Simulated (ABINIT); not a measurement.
Ca3BiN (Pm-3m), treated twice.

Symmetry: Pm-3m, No. 221, cubic system. Conventional cell: a = 4.888 Å, b = 4.888 Å, c = 4.888 Å, α = 90.00°, β = 90.00°, γ = 90.00°. Nearest to Ca lie 2 N at 2.44 Å. Bi has 12 Ca at 3.46 Å nearest. Nearest to N lie 6 Ca at 2.44 Å. Farther neighbours and most contacts between anions are not listed.

```
Ca Bi N
1.0
     4.88840    0.00000    0.00000
     0.00000    4.88840    0.00000
     0.00000    0.00000    4.88840
Ca Bi N
3 1 1
Direct
  0.00000 0.50000 0.50000
  0.50000 0.00000 0.50000
  0.50000 0.50000 0.00000
  0.00000 0.00000 0.00000
  0.50000 0.50000 0.50000
```

The cell and positions come from the Crystallography Open Database and are kept as given unless a step says otherwise. Spin-orbit coupling is left out unless a run names it.

The first (ABINIT, G0W0 on LDA, norm-conserving files, 2×2×2 mesh, 106 bands, screening to 106.1 eV, Godby-Needs plasmon pole) moved the gap on the mesh from 0.34 eV to 0.83 eV.

Q: What gap does the second give (ABINIT, evGW on LDA, norm-conserving files, 2×2×2 mesh, 106 bands, screening to 106.1 eV, Godby-Needs plasmon pole, carried to self-consistency)?

1.06 eV, that is +0.23 eV from the first. Updating W too weakens the screening and widens the gap further.

The 2×2×2 mesh is coarse for this cell, which bears on the long-range parts of exchange and screening.

Where an edge is built on 6p states of lead, bismuth or thallium, scalar-relativistic gaps usually stand too wide, by a few tenths to over one eV.

Wall times in the study that this comes from, which may hold more runs than are used here (ABINIT, LDA, Ca3BiN, 5 atoms, cutoff 36 Ha), all on 4 MPI ranks of Arm Neoverse V2, shared host:

| run | k-mesh | bands | screening cutoff | frequencies | runs | wall time |
| --- | --- | --- | --- | --- | --- | --- |
| SCF | 4×4×4 | – | – | – | 1 | 41 s |
| states at fixed density | 2×2×2 | 116 | – | – | 1 | 30 s |
| screening | 2×2×2 | 106 | 3.9 Ha | plasmon pole | 1 | 23 s |
| G0W0 self-energy | 2×2×2 | 106 | 3.9 Ha | plasmon pole | 1 | 5.3 s |
| screening, one cycle | 2×2×2 | 106 | 3.9 Ha | plasmon pole | 6 | 8.5 to 16 s each |
| evGW self-energy, one cycle | 2×2×2 | 106 | 3.9 Ha | plasmon pole | 3 | 38 to 41 s each |

Each time is that of one step. Some steps read the files of earlier runs, which need not all be listed here.

[Paths, hosts, dates, memory and timing lines, banners, echoed tables and standing remarks are left out of the program output.]

[Logs are printed without paths, hosts, clocks, repeated set-up lines and the standing remarks that a program may print on its own settings, such as how far it seeks lower states.]

[Runs of the session that timed out or met a known fault of the program may be left out.]

[Hosts, paths, dates, database ids (printed as entryN), source tags and the programs' standing remarks are cut or masked in the printed files.]

[G0W0 gaps are taken among the corrected bands and points alone; a level outside them can change the order at an edge.]

[Where the unnamed code stands beside ABINIT at settings called matched, ABINIT's density can come from a denser mesh and the files from another edition; pairs whose starting gaps differed by over 0.03 eV were left out, so agreement reads better than it is.]
